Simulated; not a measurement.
**LiF (Fm-3m): Na_Li, q = 0**

Aim: the structure, spin and electronic states of Na_Li in LiF (Fm-3m) with charge 0. The model is a cell of 54 host atoms with 1 Li taken out and 1 Na put in.

Method: plane-wave PAW DFT, PBEsol; relaxation and single points of a defect supercell.

### Step 1. Set-up

The cell holds 54 atoms: 26 Li, 27 F and 1 Na. Cell: a = 8.499 Å, b = 8.499 Å, c = 8.499 Å, α = 60.0°, β = 60.0°, γ = 60.0°. It derives from LiF (space group Fm-3m). Nearest the centre at fractional (0.667, 0.667, 0.333): Na51 at 0.00 Å, F28 at 2.00 Å, F34 at 2.00 Å, F32 at 2.00 Å, F44 at 2.00 Å, F46 at 2.00 Å, F50 at 2.00 Å, Li13 at 2.83 Å.

Structure file:

```xyz
54
Lattice="0.0000 6.0099 6.0099 6.0099 0.0000 6.0099 6.0099 6.0099 0.0000" Properties=species:S:1:pos:R:3 pbc="T T T"
Li    0.0000    0.0000    0.0000
F     2.0033    2.0033    2.0033
Li    2.0033    2.0033    0.0000
F     4.0066    4.0066    2.0033
Li    4.0066    4.0066    0.0000
F     6.0099    6.0099    2.0033
Li    2.0033    0.0000    2.0033
F     4.0066    2.0033    4.0066
Li    4.0066    2.0033    2.0033
F     6.0099    4.0066    4.0066
Li    6.0099    4.0066    2.0033
F     8.0132    6.0099    4.0066
Li    4.0066    0.0000    4.0066
F     6.0099    2.0033    6.0099
Li    6.0099    2.0033    4.0066
F     8.0132    4.0066    6.0099
Li    8.0132    4.0066    4.0066
F    10.0165    6.0099    6.0099
Li    0.0000    2.0033    2.0033
F     2.0033    4.0066    4.0066
Li    2.0033    4.0066    2.0033
F     4.0066    6.0099    4.0066
Li    4.0066    6.0099    2.0033
F     6.0099    8.0132    4.0066
Li    2.0033    2.0033    4.0066
F     4.0066    4.0066    6.0099
Li    4.0066    4.0066    4.0066
F     6.0099    6.0099    6.0099
Li    6.0099    6.0099    4.0066
F     8.0132    8.0132    6.0099
Li    4.0066    2.0033    6.0099
F     6.0099    4.0066    8.0132
Li    6.0099    4.0066    6.0099
F     8.0132    6.0099    8.0132
Li    8.0132    6.0099    6.0099
F    10.0165    8.0132    8.0132
Li    0.0000    4.0066    4.0066
F     2.0033    6.0099    6.0099
Li    2.0033    6.0099    4.0066
F     4.0066    8.0132    6.0099
Li    4.0066    8.0132    4.0066
F     6.0099   10.0165    6.0099
Li    2.0033    4.0066    6.0099
F     4.0066    6.0099    8.0132
Li    4.0066    6.0099    6.0099
F     6.0099    8.0132    8.0132
Li    6.0099    8.0132    6.0099
F     8.0132   10.0165    8.0132
Li    4.0066    4.0066    8.0132
F     6.0099    6.0099   10.0165
Na    6.0099    6.0099    8.0132
F     8.0132    8.0132   10.0165
Li    8.0132    8.0132    8.0132
F    10.0165   10.0165   10.0165
```

The host's dielectric constants go in as inputs: 2.09 for the electrons alone, 9.46 with the ions, from a response run on this crystal (DFPT, PBEsol) at that run's own cell.

The cell's shortest repeat is 8.5 Å.

### Step 2. Relaxing the atoms, PBEsol

Each atom starts 0.05 Å or so off its site in a random direction: a symmetric start keeps its symmetry, and would miss off-centre moves and Jahn–Teller distortions. Forces are taken at one point at (¼, ¼, ¼).

File q0.relax/input.yaml:

```yaml
crystal:
  lattice:
    - [0.0, 2.00329385, 2.00329385]
    - [2.00329385, 0.0, 2.00329385]
    - [2.00329385, 2.00329385, 0.0]
  atoms:
    - { symbol: Li, position: [0.0, 0.0, 0.0] }
    - { symbol: F, position: [0.5, 0.5, 0.5] }
  supercell: [3, 3, 3]
  defects: [{ substitution: { at: 50, symbol: Na } }]
basis:
  ecutwfc: 420
  xc_grid: 2
hamiltonian:
  xc: pbesol
  pseudopotentials: { kind: paw, paw: { folder: soft_1 }, xc_functional: pbe }
kpoints:
  mp_grid: { grid: [1, 1, 1], shift: [0.25, 0.25, 0.25] }
scf:
  occupations: { method: fixed }
  max_iter: 60
output:
  forces: true
  charged_corrections: { epsilon: 2.09, static_epsilon: 9.46 }
relax:
  f_tol: 0.02
  max_steps: 80
  random_displacement: { amplitude: 0.05, seed: 3128 }
checkpoint:
  write: "../q0.relax.run"
  compress: false
  write_wavefunctions: true
  write_every: 100000
```

Launch:

```sh
$ dft run input.yaml --threads 4 --pin off --max-ram 7536MiB --backend cpu --events-out ev --progress --plain --runs-dir out
```

Numbers of over 12 decimals in the logs are rounded to 6 here.

Output:

```text
[... repeated set-up lines and file paths are left out, and long positions are rounded to six places ...]
Engine: dft, aarch64-unknown-linux-gnu
Pseudopotentials: kind: paw
Pseudopotential: Li, paw, valence charge 3, recommended cutoff 420 eV (normal), soft_1/Li.paw
Pseudopotential: F, paw, valence charge 7, recommended cutoff 420 eV (normal), soft_1/F.paw
Pseudopotential: Na, paw, valence charge 9, recommended cutoff 420 eV (normal), soft_1/Na.paw
Functional definition: PBEsol
  exchange = pbesol_x
  correlation = pbesol_c
Crystal: 54 atoms, lattice volume = 434.138 Å³
Basis set: ecut = 420 eV, 8441 PW (Γ), exchange–correlation on 120×120×120 points (8 copies of the dense FFT grid, shifted against one another)
Bands: 192, of which v1, the nominal top of the filled ones, is band 138 counted from 1 (137 counted from 0)
Symmetry: 1 space group operations
k-points: 1
Non-local potential: Li, projectors of the file, l = 0: 3, l = 1: 2, l = 2: 1
Non-local potential: F, projectors of the file, l = 0: 2, l = 1: 2, l = 2: 1
Non-local potential: Na, projectors of the file, l = 0: 3, l = 1: 2, l = 2: 1
PAW form: soft (Blöchl's): semilocal exchange-correlation on the pseudo side does not see the compensation charge
PAW frozen core: F, regenerated for the run's functional, and the local potential with it (the file was generated under x = pbe(κ = 0.804, μ = 0.219515), c = pbe(β = 0.066725))
PAW frozen core: Na, regenerated for the run's functional, and the local potential with it (the file was generated under x = pbe(κ = 0.804, μ = 0.219515), c = pbe(β = 0.066725))
PAW one-centre angular grid: Li, 110 points (default); XC on 64 Gauss nodes
PAW one-centre angular grid: F, 110 points (default); XC on 64 Gauss nodes
PAW one-centre angular grid: Na, 110 points (default); XC on 64 Gauss nodes
Initial density: superposition of atomic densities (chi_scale 0.1, normalization cell, long waves kept (reshape's long-wave potential 0.30 eV rms))
Initial wavefunctions: pseudopotential atomic-orbital guess
Functional: x = pbesol(κ = 0.804, μ = 0.123457), c = pbesol(β = 0.046)
SCF iter   1: F=—  HF=-28451.056500 eV  |F-HF|=—  |Δ(HF+E_count)|=         —  Δρ=8.08e-2  dr2=1.92e1  ethr=3.10e-3  ⟨swp⟩=5.0  Hψ=581  notcnv=0  defer=45
preconditioner: auto → Resta (q_TF=auto, 2.530 Å⁻¹)  ε∞=2.8  [insulator: Δε(μ)=7.653 eV  Ē_g=19.661 eV  n_scr=112 (ndim 8)  ℏωp=26.2 eV  f_vac=0.000  ε∞_Penn≈2.8]
SCF iter   2: F=—  HF=-28448.144813 eV  |F-HF|=—  |Δ(HF+E_count)|=    2.91e0  Δρ=3.77e-2  dr2=4.46e0  ethr=3.10e-3  ⟨swp⟩=3.0  Hψ=349  notcnv=0  defer=51
SCF iter   3: F=—  HF=-28448.134242 eV  |F-HF|=—  |Δ(HF+E_count)|=   1.06e-2  Δρ=1.47e-2  dr2=7.06e-1  ethr=1.62e-3  ⟨swp⟩=2.0  Hψ=344  notcnv=0  defer=49
SCF iter   4: F=—  HF=-28448.054217 eV  |F-HF|=—  |Δ(HF+E_count)|=   8.00e-2  Δρ=3.17e-3  dr2=3.89e-2  ethr=2.56e-4  ⟨swp⟩=3.0  Hψ=288  notcnv=0  defer=52
SCF iter   5: F=—  HF=-28448.061267 eV  |F-HF|=—  |Δ(HF+E_count)|=   7.05e-3  Δρ=9.40e-4  dr2=2.36e-3  ethr=1.41e-5  ⟨swp⟩=3.0  Hψ=288  notcnv=0  defer=52
SCF iter   6: F=—  HF=-28448.063448 eV  |F-HF|=—  |Δ(HF+E_count)|=   2.18e-3  Δρ=6.94e-4  dr2=1.09e-3  ethr=8.56e-7  ⟨swp⟩=2.0  Hψ=305  notcnv=0  defer=52
SCF iter   7: F=—  HF=-28448.063166 eV  |F-HF|=—  |Δ(HF+E_count)|=   2.82e-4  Δρ=6.89e-5  dr2=1.59e-5  ethr=3.94e-7  ⟨swp⟩=2.0  Hψ=258  notcnv=0  defer=52
SCF iter   8: F=-28448.063178 eV  HF=-28448.063179 eV  |F-HF|=7.33e-7  |Δ(HF+E_count)|=   1.34e-5  Δρ=2.24e-5  dr2=1.19e-6  ethr=3.62e-9  ⟨swp⟩=3.0  Hψ=472  notcnv=0
SCF 1 converged in 8 iterations: F = -28448.063178 eV  dr2 = 1.19e-6
  greatest PAW one-centre occupation: 1.000 electrons in one spin orbital (limit 2), on the Na atom at site 50 (counted from 0), in its partial waves of l = 1
relax step   1: F+E_penalty+E_count = -28448.06317847 eV  Δ(F+E_penalty+E_count) = +0.000e0 eV  max|allowed force component| = 1.588e0 eV/Å  Δτ_max = 0.0000 Å  (8 SCF iters, dr2 threshold 1.00e-5 eV, accepted)
[... the SCF cycles and remarks between the steps are left out from here to the last step ...]
relax step   2: F+E_penalty+E_count = -28448.39155522 eV  Δ(F+E_penalty+E_count) = -3.284e-1 eV  max|allowed force component| = 1.016e0 eV/Å  Δτ_max = 0.0481 Å  (5 SCF iters, dr2 threshold 1.00e-4 eV, accepted)
relax step   3: F+E_penalty+E_count = -28448.68086137 eV  Δ(F+E_penalty+E_count) = -2.893e-1 eV  max|allowed force component| = 3.767e-2 eV/Å  Δτ_max = 0.0979 Å  (6 SCF iters, dr2 threshold 6.45e-5 eV, accepted)
relax step   4: F+E_penalty+E_count = -28448.68086265 eV  Δ(F+E_penalty+E_count) = -1.277e-6 eV  max|allowed force component| = 3.766e-2 eV/Å  Δτ_max = 0.0000 Å  (3 SCF iters, accepted)
SCF iter   1: F=—  HF=-28448.681984 eV  |F-HF|=—  |Δ(HF+E_count)|=         —  Δρ=9.99e-4  dr2=2.02e-3  ethr=5.70e-6  ⟨swp⟩=5.0  Hψ=349  notcnv=0  defer=52
SCF iter   2: F=—  HF=-28448.682181 eV  |F-HF|=—  |Δ(HF+E_count)|=   1.98e-4  Δρ=5.29e-4  dr2=6.24e-4  ethr=7.31e-7  ⟨swp⟩=2.0  Hψ=203  notcnv=0  defer=52
SCF iter   3: F=—  HF=-28448.682258 eV  |F-HF|=—  |Δ(HF+E_count)|=   7.65e-5  Δρ=9.42e-5  dr2=2.31e-5  ethr=2.26e-7  ⟨swp⟩=2.0  Hψ=242  notcnv=0  defer=45
SCF iter   4: F=—  HF=-28448.682540 eV  |F-HF|=—  |Δ(HF+E_count)|=   2.82e-4  Δρ=2.96e-5  dr2=1.92e-6  ethr=8.37e-9  ⟨swp⟩=2.0  Hψ=257  notcnv=0  defer=45
SCF iter   5: F=-28448.682541 eV  HF=-28448.682541 eV  |F-HF|=3.84e-8  |Δ(HF+E_count)|=   1.08e-6  Δρ=5.15e-6  dr2=8.36e-8  ethr=3.62e-11  ⟨swp⟩=3.0  Hψ=619  notcnv=0
SCF 5 converged in 5 iterations: F = -28448.682541 eV  dr2 = 8.36e-8
relax step   5: F+E_penalty+E_count = -28448.68254131 eV  Δ(F+E_penalty+E_count) = -1.679e-3 eV  max|allowed force component| = 1.725e-3 eV/Å  Δτ_max = 0.0101 Å  (5 SCF iters, accepted)
NSCF: frozen V_eff on 1 k-points
the band table was solved once a step of the walk had ended and its energy, with any forces and stress, was formed, with the checks that follow a solve (911 applications of the Hamiltonian). They found nothing against the state; [...]
SCF converged after 5 iterations
Free energy (F): -28448.682541 eV
Harris-Foulkes:  -28448.682541 eV  (|F-HF|=3.84e-8)
Internal energy: -28448.682541 eV  (E = F + TS)
E sigma→0 (E₀):  -28448.682541 eV
Fermi energy:    1.155176 eV
--- Per-component energies (eV) ---
  E_band       = -3211.955816
  E_kinetic    = 5927.002104
  E_local      = -18615.198767  (includes V_loc(G=0)·N_el)
  E_nonlocal   = 2140.715485
  E_hartree    = 6431.733802
  E_xc         = -2347.301791
  E_vxc        = -3032.545639  (∫ρ·V_xc dr)
  E_paw        = -6226.518904  (= ΣΔE_a)
  E_vpaw       = -2495.413359  (= ΣTr[D̂ρ^β])
  E_aug_tail   = 0.026534  (compensation charges beyond the density's cutoff)
  E_ewald      = -15760.341650
  E_core_change = 1.200646  (= ΣΔE_core)
  E_smearing   = -0.000000  (= −TS)
  E_closure    = -0.000000  (closes the sum)
  Σ components = -28448.682541   (vs F -28448.682541, Δ=0.00e0)
--- Forces (eV/Å), atoms counted from 1 ---
  atom   1  Li     0.00040985     0.00025873    -0.00025402
  atom   2  F     -0.00024666    -0.00065842    -0.00016817
  [... 25 atoms left out ...]
  atom  28  F     -0.00085467    -0.00113153    -0.00051645
  [... 3 atoms left out ...]
  atom  32  F     -0.00084947    -0.00047373    -0.00151841
  [... 1 atom left out ...]
  atom  34  F      0.00017652     0.00129935     0.00074481
  atom  35  Li     0.00074464    -0.00009202     0.00028866
  [... 8 atoms left out ...]
  atom  44  F     -0.00096208    -0.00081805    -0.00089586
  [... 1 atom left out ...]
  atom  46  F      0.00087408     0.00059250     0.00166272
  atom  47  Li     0.00001994    -0.00011902    -0.00048860
  [... 2 atoms left out ...]
  atom  50  F      0.00072445     0.00172418     0.00058918
  atom  51  Na    -0.00089709    -0.00064088     0.00049649
  [... 1 atom left out ...]
  atom  53  Li     0.00028400     0.00012749    -0.00017214
  [... 1 atom left out ...]
  max |Σ_I F_I| component: 1.29e-4 eV/Å
--- Band table (eV) ---
  k-point 0: bands = ["-44.9759", "-39.0385", "-39.0159", "-39.0054", [... 184 left out ...] "18.5727", "18.6434", "19.1146", "19.3553"]
--- Relaxed structure (5 steps of the walk, 5 accepted, 0 SCFs on fresh bases) ---
  F+E_penalty+E_count = -28448.68254131 eV   max|allowed force component| = 1.725e-3 eV/Å
  atoms:
    - { symbol: Li, position: [0.001128, 0.001263, -0.001038] }
    - { symbol: F, position: [0.166801, 0.166916, 0.166924] }
    [... 25 atoms left out ...]
    - { symbol: F, position: [0.490555, 0.490672, 0.509513] }
    [... 3 atoms left out ...]
    - { symbol: F, position: [0.490574, 0.843127, 0.157066] }
    [... 1 atom left out ...]
    - { symbol: F, position: [0.490576, 0.843192, 0.509539] }
    - { symbol: Li, position: [0.329564, 0.666881, 0.670549] }
    [... 8 atoms left out ...]
    - { symbol: F, position: [0.842974, 0.490703, 0.157090] }
    [... 1 atom left out ...]
    - { symbol: F, position: [0.843021, 0.490702, 0.509566] }
    - { symbol: Li, position: [0.666822, 0.329666, 0.670556] }
    [... 2 atoms left out ...]
    - { symbol: F, position: [0.843001, 0.843176, 0.157105] }
    - { symbol: Na, position: [0.666769, 0.666922, 0.333359] }
    [... 1 atom left out ...]
    - { symbol: Li, position: [0.666802, 0.666931, 0.670505] }
    [... 1 atom left out ...]
```

Wall time 18 s (4 threads of Arm Neoverse V1, shared host); peak memory 0.81 GiB; 63 s of CPU time.

The steps of the relaxation:

```tsv
step	energy less that of the first step (eV)	largest force component (eV/Å)
1	0.0000	1.5882
2	-0.3284	1.0158
3	-0.6177	0.0377
4	-0.6177	0.0377
5	-0.6194	0.0017
```

The atoms that moved most (Å, from the sites as typed, ahead of the random displacement, the mean shift of all atoms taken out):

```tsv
atom	dx	dy	dz	length
F34	0.115	0.000	0.000	0.115
F28	0.000	0.000	-0.115	0.115
F46	0.000	0.115	0.000	0.115
F32	0.000	-0.115	0.000	0.115
F50	0.000	0.000	0.115	0.115
F44	-0.115	0.000	0.000	0.115
Li47	0.000	0.024	-0.023	0.033
Li35	0.023	0.000	-0.024	0.033
```

The largest force component ends at 0.0017 eV/Å, within the tolerance of 0.02 eV/Å. The energy fell by 0.62 eV, counted from the randomly displaced start.

Neighbours of Na51 at the end:

```tsv
atom	distance (Å)
F34	2.118
F46	2.118
F28	2.118
F50	2.118
F44	2.118
F32	2.118
Li53	2.866
Li15	2.866
Li35	2.866
Li45	2.866
Li33	2.866
Li21	2.866
Li39	2.866
Li49	2.866
Li47	2.866
Li37	2.866
```

(Part 1 of 2 ends here.)

[Logs are printed without paths, hosts, clocks, repeated set-up lines and the standing remarks that a program may print on its own settings, such as how far it seeks lower states.]

[Hosts, paths, dates, database ids (printed as entryN), source tags and the programs' standing remarks are cut or masked in the printed files.]

[A defect's name tells the site on which it was built; relaxed atoms can leave that site.]

[For some hosts the program warned that the k-mesh of the response run may be too coarse for force constants and the static dielectric constant; such warnings are not shown here.]
